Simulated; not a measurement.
# Na2WO4 (Fd-3m): V_Na, q = +1

Wanted: the geometry of V_Na at charge +1 in Na2WO4 (Fd-3m), and the states that it brings. We take a cell of 56 host atoms with 1 Na taken out.

Main program and level: unnamed code; plane-wave PAW DFT, PBEsol; relaxation and single points of a defect supercell at fixed charge in a uniform background.

### Step 1. The starting structure

The cell holds 55 atoms: 15 Na, 8 W and 32 O. Cell: a = 9.109 Å, b = 9.109 Å, c = 9.109 Å, α = 90.0°, β = 90.0°, γ = 90.0°. It derives from Na2WO4 (space group Fd-3m). Nearest the centre at fractional (0.875, 0.375, 0.625): O46 at 2.39 Å, O38 at 2.39 Å, O27 at 2.39 Å, O42 at 2.39 Å, O54 at 2.39 Å, O28 at 2.39 Å, Na3 at 3.22 Å, Na14 at 3.22 Å. The cell carries charge +1.

Screening for the image-charge correction: ε∞ = 2.87, ε0 = 6.09, from a response run on this crystal (DFPT, PBEsol) at that run's own cell.

The cell's shortest repeat is 9.1 Å.

### Step 2. Geometry, PBEsol

Each atom starts 0.05 Å or so off its site in a random direction: a symmetric start keeps its symmetry, and would miss off-centre moves and Jahn–Teller distortions. Forces are taken at one point at (¼, ¼, ¼). The cell holds 1 electron fewer than the neutral one, with a uniform background that keeps it neutral on the whole.

A first try with fixed occupations did not converge (80 cycles in all, 46 s). This run has a Fermi–Dirac width of 0.01 eV.

Input file qp1.relax_smeared/input.yaml:

```yaml
crystal:
  lattice:
    - [9.1091061, 0.0, 0.0]
    - [0.0, 9.1091061, 0.0]
    - [0.0, 0.0, 9.1091061]
  atoms:
    - { symbol: Na, position: [0.125, 0.375, 0.375] }
    - { symbol: Na, position: [0.125, 0.875, 0.875] }
    - { symbol: Na, position: [0.625, 0.375, 0.875] }
    - { symbol: Na, position: [0.625, 0.875, 0.375] }
    - { symbol: Na, position: [0.375, 0.125, 0.375] }
    - { symbol: Na, position: [0.375, 0.625, 0.875] }
    - { symbol: Na, position: [0.875, 0.125, 0.875] }
    - { symbol: Na, position: [0.875, 0.625, 0.375] }
    - { symbol: Na, position: [0.375, 0.375, 0.125] }
    - { symbol: Na, position: [0.375, 0.875, 0.625] }
    - { symbol: Na, position: [0.875, 0.375, 0.625] }
    - { symbol: Na, position: [0.875, 0.875, 0.125] }
    - { symbol: Na, position: [0.125, 0.125, 0.125] }
    - { symbol: Na, position: [0.125, 0.625, 0.625] }
    - { symbol: Na, position: [0.625, 0.125, 0.625] }
    - { symbol: Na, position: [0.625, 0.625, 0.125] }
    - { symbol: W, position: [0.25, 0.25, 0.75] }
    - { symbol: W, position: [0.25, 0.75, 0.25] }
    - { symbol: W, position: [0.75, 0.25, 0.25] }
    - { symbol: W, position: [0.75, 0.75, 0.75] }
    - { symbol: W, position: [0.0, 0.0, 0.5] }
    - { symbol: W, position: [0.0, 0.5, 0.0] }
    - { symbol: W, position: [0.5, 0.0, 0.0] }
    - { symbol: W, position: [0.5, 0.5, 0.5] }
    - { symbol: O, position: [0.36328797, 0.13671203, 0.63671203] }
    - { symbol: O, position: [0.36328797, 0.63671203, 0.13671203] }
    - { symbol: O, position: [0.86328797, 0.13671203, 0.13671203] }
    - { symbol: O, position: [0.86328797, 0.63671203, 0.63671203] }
    - { symbol: O, position: [0.13671203, 0.36328797, 0.63671203] }
    - { symbol: O, position: [0.13671203, 0.86328797, 0.13671203] }
    - { symbol: O, position: [0.63671203, 0.36328797, 0.13671203] }
    - { symbol: O, position: [0.63671203, 0.86328797, 0.63671203] }
    - { symbol: O, position: [0.13671203, 0.13671203, 0.86328797] }
    - { symbol: O, position: [0.13671203, 0.63671203, 0.36328797] }
    - { symbol: O, position: [0.63671203, 0.13671203, 0.36328797] }
    - { symbol: O, position: [0.63671203, 0.63671203, 0.86328797] }
    - { symbol: O, position: [0.36328797, 0.36328797, 0.86328797] }
    - { symbol: O, position: [0.36328797, 0.86328797, 0.36328797] }
    - { symbol: O, position: [0.86328797, 0.36328797, 0.36328797] }
    - { symbol: O, position: [0.86328797, 0.86328797, 0.86328797] }
    - { symbol: O, position: [0.38671203, 0.11328797, 0.11328797] }
    - { symbol: O, position: [0.38671203, 0.61328797, 0.61328797] }
    - { symbol: O, position: [0.88671203, 0.11328797, 0.61328797] }
    - { symbol: O, position: [0.88671203, 0.61328797, 0.11328797] }
    - { symbol: O, position: [0.11328797, 0.38671203, 0.11328797] }
    - { symbol: O, position: [0.11328797, 0.88671203, 0.61328797] }
    - { symbol: O, position: [0.61328797, 0.38671203, 0.61328797] }
    - { symbol: O, position: [0.61328797, 0.88671203, 0.11328797] }
    - { symbol: O, position: [0.11328797, 0.11328797, 0.38671203] }
    - { symbol: O, position: [0.11328797, 0.61328797, 0.88671203] }
    - { symbol: O, position: [0.61328797, 0.11328797, 0.88671203] }
    - { symbol: O, position: [0.61328797, 0.61328797, 0.38671203] }
    - { symbol: O, position: [0.38671203, 0.38671203, 0.38671203] }
    - { symbol: O, position: [0.38671203, 0.88671203, 0.88671203] }
    - { symbol: O, position: [0.88671203, 0.38671203, 0.88671203] }
    - { symbol: O, position: [0.88671203, 0.88671203, 0.38671203] }
  supercell: [1, 1, 1]
  defects: [{ vacancy: 10 }]
total_charge: 1
basis:
  ecutwfc: 420
  xc_grid: 2
hamiltonian:
  xc: pbesol
kpoints:
  mp_grid: { grid: [1, 1, 1], shift: [0.25, 0.25, 0.25] }
scf:
  occupations: { method: fermi_dirac, width: 0.01 }
  max_iter: 80
output:
  forces: true
  charged_corrections: { epsilon: 2.87, static_epsilon: 6.09 }
relax:
  f_tol: 0.02
  max_steps: 80
  random_displacement: { amplitude: 0.05, seed: 204 }
checkpoint:
  write: "../qp1.relax_smeared.run"
  compress: false
  write_wavefunctions: true
  write_every: 100000
```

The run is started by

```console
$ dft run input.yaml --threads 4 --pin off --max-ram 7536MiB --backend cpu --events-out ev --progress --plain --runs-dir out
```

Numbers of over 12 decimals in the logs are rounded to 6 here.

Output:

```text
[... repeated set-up lines and file paths are left out, and long positions are rounded to six places ...]
Engine: dft, aarch64-unknown-linux-gnu
Pseudopotentials: kind: paw
Pseudopotential: Na, paw, valence charge 9, recommended cutoff 420 eV (normal), Na.paw
Pseudopotential: W, paw, valence charge 14, recommended cutoff 420 eV (normal), W.paw
Pseudopotential: O, paw, valence charge 6, recommended cutoff 420 eV (normal), O.paw
Functional definition: PBEsol
  exchange = pbesol_x
  correlation = pbesol_c
Crystal: 55 atoms, lattice volume = 755.835 Å³
Basis set: ecut = 420 eV, 14771 PW (Γ), exchange–correlation on 128×128×128 points (8 copies of the dense FFT grid, shifted against one another)
Bands: 274, of which v1, the nominal top of the filled ones, is band 219 counted from 1 (218 counted from 0)
Symmetry: 1 space group operations
k-points: 1
Non-local potential: Na, projectors of the file, l = 0: 3, l = 1: 2, l = 2: 1
Non-local potential: W, projectors of the file, l = 0: 3, l = 1: 2, l = 2: 2, l = 3: 1
Non-local potential: O, projectors of the file, l = 0: 2, l = 1: 2, l = 2: 1
PAW form: soft (Blöchl's): semilocal exchange-correlation on the pseudo side does not see the compensation charge
PAW frozen core: Na, regenerated for the run's functional, and the local potential with it (the file was generated under x = pbe(κ = 0.804, μ = 0.219515), c = pbe(β = 0.066725))
PAW frozen core: W, regenerated for the run's functional, and the local potential with it (the file was generated under x = pbe(κ = 0.804, μ = 0.219515), c = pbe(β = 0.066725))
PAW frozen core: O, regenerated for the run's functional, and the local potential with it (the file was generated under x = pbe(κ = 0.804, μ = 0.219515), c = pbe(β = 0.066725))
PAW one-centre angular grid: Na, 110 points (default); XC on 64 Gauss nodes
PAW one-centre angular grid: W, 590 points (default); XC on 64 Gauss nodes
PAW one-centre angular grid: O, 110 points (default); XC on 64 Gauss nodes
Initial density: superposition of atomic densities (neutral atoms scaled as one to the charged cell's electrons: chi_scale 0, normalization atom), corrected by the library's trained network
Initial wavefunctions: pseudopotential atomic-orbital guess
Functional: x = pbesol(κ = 0.804, μ = 0.123457), c = pbesol(β = 0.046)
SCF iter   1: F=—  HF=-122176.065451 eV  |F-HF|=—  |Δ(HF+E_count)|=         —  Δρ=3.56e-2  dr2=1.46e1  ethr=1.77e-3  ⟨swp⟩=6.0  Hψ=957  notcnv=0  defer=44
preconditioner: auto → Resta (q_TF=auto, 2.491 Å⁻¹)  ε∞=3.5  [insulator: Δε(μ)=0.109 eV  Ē_g=15.830 eV  σ=0.010 eV  W_gap=0.99  n_scr=202 (ndim 8)  ℏωp=25.1 eV  f_vac=0.062  D(μ)=1.68/eV (n_scr^D=0)  ε∞_Penn≈3.5]
SCF iter   2: F=—  HF=-122177.795527 eV  |F-HF|=—  |Δ(HF+E_count)|=    1.73e0  Δρ=4.45e-2  dr2=1.73e1  ethr=1.77e-3  ⟨swp⟩=3.0  Hψ=552  notcnv=0  defer=47
SCF iter   3: F=—  HF=-122175.612319 eV  |F-HF|=—  |Δ(HF+E_count)|=    2.18e0  Δρ=2.35e-2  dr2=6.56e0  ethr=1.77e-3  ⟨swp⟩=3.0  Hψ=457  notcnv=0  defer=42
SCF iter   4: F=—  HF=-122175.106600 eV  |F-HF|=—  |Δ(HF+E_count)|=   5.06e-1  Δρ=1.85e-2  dr2=4.24e0  ethr=1.50e-3  ⟨swp⟩=2.0  Hψ=317  notcnv=0  defer=43
SCF iter   5: F=—  HF=-122175.031716 eV  |F-HF|=—  |Δ(HF+E_count)|=   7.49e-2  Δρ=1.75e-2  dr2=3.90e0  ethr=9.67e-4  ⟨swp⟩=1.0  Hψ=231  notcnv=0  defer=43
SCF iter   6: F=—  HF=-122174.974545 eV  |F-HF|=—  |Δ(HF+E_count)|=   5.72e-2  Δρ=1.72e-2  dr2=3.55e0  ethr=8.90e-4  ⟨swp⟩=1.0  Hψ=231  notcnv=0  defer=43
SCF iter   7: F=—  HF=-122174.988485 eV  |F-HF|=—  |Δ(HF+E_count)|=   1.39e-2  Δρ=1.97e-2  dr2=4.40e0  ethr=8.10e-4  ⟨swp⟩=1.0  Hψ=231  notcnv=0  defer=43
SCF iter   8: F=—  HF=-122174.995546 eV  |F-HF|=—  |Δ(HF+E_count)|=   7.06e-3  Δρ=1.85e-2  dr2=3.75e0  ethr=8.10e-4  ⟨swp⟩=3.0  Hψ=233  notcnv=0  defer=43
SCF iter   9: F=—  HF=-122174.823103 eV  |F-HF|=—  |Δ(HF+E_count)|=   1.72e-1  Δρ=1.45e-2  dr2=2.23e0  ethr=8.10e-4  ⟨swp⟩=1.0  Hψ=316  notcnv=0  defer=43
SCF iter  10: F=—  HF=-122174.810386 eV  |F-HF|=—  |Δ(HF+E_count)|=   1.27e-2  Δρ=1.55e-2  dr2=3.01e0  ethr=5.08e-4  ⟨swp⟩=2.0  Hψ=228  notcnv=0  defer=43
SCF iter  11: F=—  HF=-122174.769157 eV  |F-HF|=—  |Δ(HF+E_count)|=   4.12e-2  Δρ=9.07e-3  dr2=9.35e-1  ethr=5.08e-4  ⟨swp⟩=1.0  Hψ=226  notcnv=0  defer=43
SCF iter  12: F=—  HF=-122174.780741 eV  |F-HF|=—  |Δ(HF+E_count)|=   1.16e-2  Δρ=9.76e-3  dr2=1.06e0  ethr=2.13e-4  ⟨swp⟩=1.0  Hψ=316  notcnv=0  defer=45
SCF iter  13: F=—  HF=-122174.824771 eV  |F-HF|=—  |Δ(HF+E_count)|=   4.40e-2  Δρ=1.01e-2  dr2=1.25e0  ethr=2.13e-4  ⟨swp⟩=1.0  Hψ=226  notcnv=0  defer=45
SCF iter  14: F=—  HF=-122174.807106 eV  |F-HF|=—  |Δ(HF+E_count)|=   1.77e-2  Δρ=8.76e-3  dr2=9.61e-1  ethr=2.13e-4  ⟨swp⟩=1.0  Hψ=226  notcnv=0  defer=45
SCF iter  15: F=—  HF=-122174.783948 eV  |F-HF|=—  |Δ(HF+E_count)|=   2.32e-2  Δρ=8.00e-3  dr2=7.94e-1  ethr=2.13e-4  ⟨swp⟩=1.0  Hψ=226  notcnv=0  defer=45
SCF iter  16: F=—  HF=-122174.768301 eV  |F-HF|=—  |Δ(HF+E_count)|=   1.56e-2  Δρ=7.13e-3  dr2=6.46e-1  ethr=1.81e-4  ⟨swp⟩=1.0  Hψ=226  notcnv=0  defer=46
SCF iter  17: F=—  HF=-122174.751753 eV  |F-HF|=—  |Δ(HF+E_count)|=   1.65e-2  Δρ=5.88e-3  dr2=4.41e-1  ethr=1.47e-4  ⟨swp⟩=1.0  Hψ=226  notcnv=0  defer=46
SCF iter  18: F=—  HF=-122174.732845 eV  |F-HF|=—  |Δ(HF+E_count)|=   1.89e-2  Δρ=3.49e-3  dr2=1.37e-1  ethr=1.01e-4  ⟨swp⟩=1.0  Hψ=226  notcnv=0  defer=46
SCF iter  19: F=—  HF=-122174.727236 eV  |F-HF|=—  |Δ(HF+E_count)|=   5.61e-3  Δρ=2.02e-3  dr2=4.28e-2  ethr=3.12e-5  ⟨swp⟩=1.0  Hψ=226  notcnv=0  defer=48
SCF iter  20: F=—  HF=-122174.726750 eV  |F-HF|=—  |Δ(HF+E_count)|=   4.86e-4  Δρ=2.08e-3  dr2=5.82e-2  ethr=9.78e-6  ⟨swp⟩=1.0  Hψ=226  notcnv=0  defer=48
SCF iter  21: F=—  HF=-122174.726503 eV  |F-HF|=—  |Δ(HF+E_count)|=   2.47e-4  Δρ=1.68e-3  dr2=3.65e-2  ethr=9.78e-6  ⟨swp⟩=1.0  Hψ=226  notcnv=0  defer=48
SCF iter  22: F=—  HF=-122174.726118 eV  |F-HF|=—  |Δ(HF+E_count)|=   3.85e-4  Δρ=1.32e-3  dr2=2.35e-2  ethr=8.33e-6  ⟨swp⟩=1.0  Hψ=226  notcnv=0  defer=48
SCF iter  23: F=—  HF=-122174.725569 eV  |F-HF|=—  |Δ(HF+E_count)|=   5.50e-4  Δρ=8.30e-4  dr2=8.09e-3  ethr=5.37e-6  ⟨swp⟩=1.0  Hψ=226  notcnv=0  defer=48
SCF iter  24: F=—  HF=-122174.733228 eV  |F-HF|=—  |Δ(HF+E_count)|=   7.66e-3  Δρ=7.25e-4  dr2=6.62e-3  ethr=1.85e-6  ⟨swp⟩=1.0  Hψ=274  notcnv=0  defer=48
SCF iter  25: F=—  HF=-122174.733103 eV  |F-HF|=—  |Δ(HF+E_count)|=   1.26e-4  Δρ=3.62e-4  dr2=1.78e-3  ethr=1.51e-6  ⟨swp⟩=1.0  Hψ=226  notcnv=0  defer=48
SCF iter  26: F=—  HF=-122174.733045 eV  |F-HF|=—  |Δ(HF+E_count)|=   5.73e-5  Δρ=2.83e-4  dr2=1.10e-3  ethr=4.07e-7  ⟨swp⟩=1.0  Hψ=226  notcnv=0  defer=48
[...]
SCF 1 converged in 34 iterations: F = -122174.732925 eV  dr2 = 3.59e-6
  greatest PAW one-centre occupation: 1.000 electrons in one spin orbital (limit 2), on the W atom at site 21 (counted from 0), in its partial waves of l = 0
relax step   1: F+E_penalty+E_count = -122174.73292540 eV  Δ(F+E_penalty+E_count) = +0.000e0 eV  max|allowed force component| = 4.367e0 eV/Å  Δτ_max = 0.0000 Å  (34 SCF iters, dr2 threshold 1.00e-5 eV, accepted)
[... the SCF cycles and remarks between the steps are left out from here to the last step ...]
relax step   2: F+E_penalty+E_count = -122176.10621733 eV  Δ(F+E_penalty+E_count) = -1.373e0 eV  max|allowed force component| = 8.337e-1 eV/Å  Δτ_max = 0.1327 Å  (15 SCF iters, dr2 threshold 1.00e-4 eV, accepted)
relax step   3: F+E_penalty+E_count = -122176.28236145 eV  Δ(F+E_penalty+E_count) = -1.761e-1 eV  max|allowed force component| = 7.901e-2 eV/Å  Δτ_max = 0.1231 Å  (16 SCF iters, dr2 threshold 4.34e-5 eV, accepted)
relax step   4: F+E_penalty+E_count = -122176.28857260 eV  Δ(F+E_penalty+E_count) = -6.211e-3 eV  max|allowed force component| = 2.793e-2 eV/Å  Δτ_max = 0.0248 Å  (19 SCF iters, accepted)
SCF iter   1: F=—  HF=-122176.284188 eV  |F-HF|=—  |Δ(HF+E_count)|=         —  Δρ=1.06e-3  dr2=9.15e-3  ethr=2.09e-5  ⟨swp⟩=6.0  Hψ=561  notcnv=0  defer=37
SCF iter   2: F=—  HF=-122176.283466 eV  |F-HF|=—  |Δ(HF+E_count)|=   7.22e-4  Δρ=5.05e-4  dr2=2.66e-3  ethr=2.09e-6  ⟨swp⟩=2.0  Hψ=317  notcnv=0  defer=37
SCF iter   3: F=—  HF=-122176.283439 eV  |F-HF|=—  |Δ(HF+E_count)|=   2.73e-5  Δρ=4.58e-4  dr2=2.27e-3  ethr=6.06e-7  ⟨swp⟩=1.0  Hψ=237  notcnv=0  defer=37
SCF iter   4: F=—  HF=-122176.283354 eV  |F-HF|=—  |Δ(HF+E_count)|=   8.47e-5  Δρ=2.75e-4  dr2=8.65e-4  ethr=5.18e-7  ⟨swp⟩=1.0  Hψ=237  notcnv=0  defer=37
SCF iter   5: F=—  HF=-122176.283298 eV  |F-HF|=—  |Δ(HF+E_count)|=   5.65e-5  Δρ=1.75e-4  dr2=2.56e-4  ethr=1.98e-7  ⟨swp⟩=1.0  Hψ=237  notcnv=0  defer=37
SCF iter   6: F=—  HF=-122176.283317 eV  |F-HF|=—  |Δ(HF+E_count)|=   1.91e-5  Δρ=9.74e-5  dr2=1.20e-4  ethr=5.84e-8  ⟨swp⟩=2.0  Hψ=269  notcnv=0  defer=37
SCF iter   7: F=—  HF=-122176.283310 eV  |F-HF|=—  |Δ(HF+E_count)|=   6.76e-6  Δρ=7.18e-5  dr2=6.44e-5  ethr=2.74e-8  ⟨swp⟩=1.0  Hψ=237  notcnv=0  defer=37
SCF iter   8: F=—  HF=-122176.289018 eV  |F-HF|=—  |Δ(HF+E_count)|=   5.71e-3  Δρ=5.06e-5  dr2=2.73e-5  ethr=1.47e-8  ⟨swp⟩=2.0  Hψ=449  notcnv=0  defer=37
SCF iter   9: F=—  HF=-122176.289018 eV  |F-HF|=—  |Δ(HF+E_count)|=   2.81e-7  Δρ=2.67e-5  dr2=7.03e-6  ethr=6.23e-9  ⟨swp⟩=3.0  Hψ=440  notcnv=0  defer=37
SCF iter  10: F=—  HF=-122176.289018 eV  |F-HF|=—  |Δ(HF+E_count)|=   5.54e-7  Δρ=1.75e-5  dr2=3.43e-6  ethr=1.60e-9  ⟨swp⟩=1.0  Hψ=237  notcnv=0  defer=37
SCF iter  11: F=—  HF=-122176.289018 eV  |F-HF|=—  |Δ(HF+E_count)|=   1.22e-7  Δρ=1.41e-5  dr2=2.34e-6  ethr=7.82e-10  ⟨swp⟩=1.0  Hψ=237  notcnv=0  defer=37
SCF iter  12: F=—  HF=-122176.289018 eV  |F-HF|=—  |Δ(HF+E_count)|=   8.35e-8  Δρ=1.09e-5  dr2=1.30e-6  ethr=5.34e-10  ⟨swp⟩=2.0  Hψ=269  notcnv=0  defer=37
SCF iter  13: F=—  HF=-122176.289017 eV  |F-HF|=—  |Δ(HF+E_count)|=   1.12e-7  Δρ=6.72e-6  dr2=4.91e-7  ethr=2.97e-10  ⟨swp⟩=1.0  Hψ=237  notcnv=0  defer=37
SCF iter  14: F=—  HF=-122176.289017 eV  |F-HF|=—  |Δ(HF+E_count)|=   1.00e-8  Δρ=3.19e-6  dr2=1.10e-7  ethr=1.12e-10  ⟨swp⟩=1.0  Hψ=237  notcnv=0  defer=37
SCF iter  15: F=-122176.289017 eV  HF=-122176.289017 eV  |F-HF|=5.76e-8  |Δ(HF+E_count)|=   2.21e-9  Δρ=2.54e-6  dr2=6.53e-8  ethr=2.28e-11  ⟨swp⟩=4.0  Hψ=615  notcnv=0
SCF 5 converged in 15 iterations: F = -122176.289017 eV  dr2 = 6.53e-8
relax step   5: F+E_penalty+E_count = -122176.28901741 eV  Δ(F+E_penalty+E_count) = -4.448e-4 eV  max|allowed force component| = 1.219e-2 eV/Å  Δτ_max = 0.0081 Å  (15 SCF iters, accepted)
NSCF: frozen V_eff on 1 k-points
the band table was solved once a step of the walk had ended and its energy, with any forces and stress, was formed, with the checks that follow a solve (958 applications of the Hamiltonian). They found nothing against the state; [...]
SCF converged after 15 iterations
Free energy (F): -122176.289017 eV
Harris-Foulkes:  -122176.289017 eV  (|F-HF|=5.76e-8)
Internal energy: -122176.251425 eV  (E = F + TS)
E sigma→0 (E₀):  -122176.270221 eV
Entropy (-TS):   -0.037592 eV (-0.683 meV/atom)
Fermi energy:    4.000177 eV
--- Per-component energies (eV) ---
  E_band       = -5745.386132
  E_kinetic    = 10952.256354
  E_local      = -40132.618549  (includes V_loc(G=0)·N_el)
  E_nonlocal   = 3305.092018
  E_hartree    = 14230.038161
  E_xc         = -4998.581658
  E_vxc        = -5602.318975  (∫ρ·V_xc dr)
  E_paw        = -76154.758776  (= ΣΔE_a)
  E_vpaw       = -2727.955442  (= ΣTr[D̂ρ^β])
  E_aug_tail   = 0.078514  (compensation charges beyond the density's cutoff)
  E_ewald      = -29381.481446
  E_core_change = 3.723957  (= ΣΔE_core)
  E_smearing   = -0.037592  (= −TS)
  E_closure    = 0.000000  (closes the sum)
  E_deformation_potential = 13.931421  (in the stress; not in F)
  Σ components = -122176.289017   (vs F -122176.289017, Δ=0.00e0)
--- Forces (eV/Å), atoms counted from 1 ---
  atom   1  Na    -0.00007057     0.00024686    -0.00035658
  atom   2  Na     0.00196026    -0.00041791    -0.00003825
  atom   3  Na     0.00106294    -0.00124158    -0.00029814
  [... 3 atoms left out ...]
  atom   7  Na     0.00002057    -0.00019245     0.00030021
  atom   8  Na     0.00021843     0.00104045    -0.00101690
  [... 5 atoms left out ...]
  atom  14  Na    -0.00179237    -0.00145088     0.00070475
  [... 12 atoms left out ...]
  atom  27  O      0.00029848    -0.00238130     0.00253778
  atom  28  O      0.00121659     0.00138837     0.00091634
  [... 9 atoms left out ...]
  atom  38  O      0.00129010    -0.00287808    -0.00057660
  [... 3 atoms left out ...]
  atom  42  O     -0.00383024    -0.00025422     0.00070357
  [... 3 atoms left out ...]
  atom  46  O      0.00004745    -0.00185985     0.00307485
  [... 7 atoms left out ...]
  atom  54  O      0.00161239     0.00307336     0.00067213
  [... 1 atom left out ...]
  max |Σ_I F_I| component: 7.95e-5 eV/Å
--- Charged-cell corrections in eV (Makov–Payne, q = +1.000 e, ε = 6.090) ---
  F (periodic)     = -122176.289017  (uncorrected; the corrections below are reported, never added to it)
  E_corr1          = +0.368242  (monopole, q²α_M/2εL)
  F Makov-Payne    = -122175.920775  (F + E_corr1; no measured alignment; for a localised charge, not one spread in a band: unchecked)
  no potential alignment in this run, which stands beside a crystal: run the host's input off dft write-host-input, and read the two finished runs by dft place-levels (neither reads a slab, a wire or a sheet, whose cell leaves a vacuum)
--- Band table (eV) ---
  k-point 0: bands = ["-68.8057", "-68.8055", "-68.7581", "-68.7580", [... 266 left out ...] "13.6089", "14.1459", "14.3173", "14.3610"]
--- Relaxed structure (5 steps of the walk, 5 accepted, 0 SCFs on fresh bases) ---
  F+E_penalty+E_count = -122176.28901741 eV   max|allowed force component| = 1.219e-2 eV/Å
  atoms:
    - { symbol: Na, position: [0.115124, 0.370518, 0.384505] }
    - { symbol: Na, position: [0.123936, 0.874833, 0.873548] }
    - { symbol: Na, position: [0.635331, 0.380209, 0.864750] }
    [... 3 atoms left out ...]
    - { symbol: Na, position: [0.880181, 0.135460, 0.864954] }
    - { symbol: Na, position: [0.870438, 0.615338, 0.384668] }
    [... 5 atoms left out ...]
    - { symbol: Na, position: [0.636369, 0.136190, 0.619508] }
    [... 12 atoms left out ...]
    - { symbol: O, position: [0.861323, 0.651152, 0.637470] }
    - { symbol: O, position: [0.150925, 0.361161, 0.637345] }
    [... 9 atoms left out ...]
    - { symbol: O, position: [0.861612, 0.362000, 0.348587] }
    [... 3 atoms left out ...]
    - { symbol: O, position: [0.889792, 0.100031, 0.612072] }
    [... 3 atoms left out ...]
    - { symbol: O, position: [0.599929, 0.389459, 0.611809] }
    [... 7 atoms left out ...]
    - { symbol: O, position: [0.888678, 0.388781, 0.900957] }
    [... 1 atom left out ...]
```

Wall time 91 s (4 threads of Arm Neoverse V1, shared host); peak memory 1.4 GiB.

Step by step:

```csv
step,energy less that of the first step (eV),largest force component (eV/Å)
1,0.0000,4.3670
2,-1.3733,0.8337
3,-1.5494,0.0790
4,-1.5556,0.0279
5,-1.5561,0.0122
```

The atoms that moved most (Å, from the sites as typed, ahead of the random displacement, the mean shift of all atoms taken out):

| atom | dx | dy | dz | length |
| --- | --- | --- | --- | --- |
| Na14 | 0.100 | 0.099 | -0.048 | 0.149 |
| Na13 | -0.097 | -0.099 | 0.046 | 0.146 |
| Na1 | -0.093 | -0.044 | 0.089 | 0.136 |
| Na8 | -0.045 | -0.091 | 0.090 | 0.136 |
| Na3 | 0.091 | 0.044 | -0.091 | 0.136 |
| Na7 | 0.044 | 0.092 | -0.089 | 0.135 |
| O54 | 0.015 | 0.016 | 0.132 | 0.134 |
| O38 | -0.018 | -0.015 | -0.131 | 0.134 |

The largest force component ends at 0.0122 eV/Å, within the tolerance of 0.02 eV/Å. The energy fell by 1.56 eV, counted from the randomly displaced start.

Neighbours of the ideal centre at the end:

| atom | distance (Å) |
| --- | --- |
| O42 | 2.511 |
| O46 | 2.512 |
| O28 | 2.519 |
| O54 | 2.520 |
| O27 | 2.521 |
| O38 | 2.524 |
| Na14 | 3.076 |
| Na13 | 3.087 |
| Na3 | 3.088 |
| Na7 | 3.089 |
| Na1 | 3.096 |
| Na8 | 3.096 |

(Continued in part 2 of 2.)

[Logs are printed without paths, hosts, clocks, repeated set-up lines and the standing remarks that a program may print on its own settings, such as how far it seeks lower states.]

[Hosts, paths, dates, database ids (printed as entryN), source tags and the programs' standing remarks are cut or masked in the printed files.]

[A defect's name tells the site on which it was built; relaxed atoms can leave that site.]

[For some hosts the program warned that the k-mesh of the response run may be too coarse for force constants and the static dielectric constant; such warnings are not shown here.]
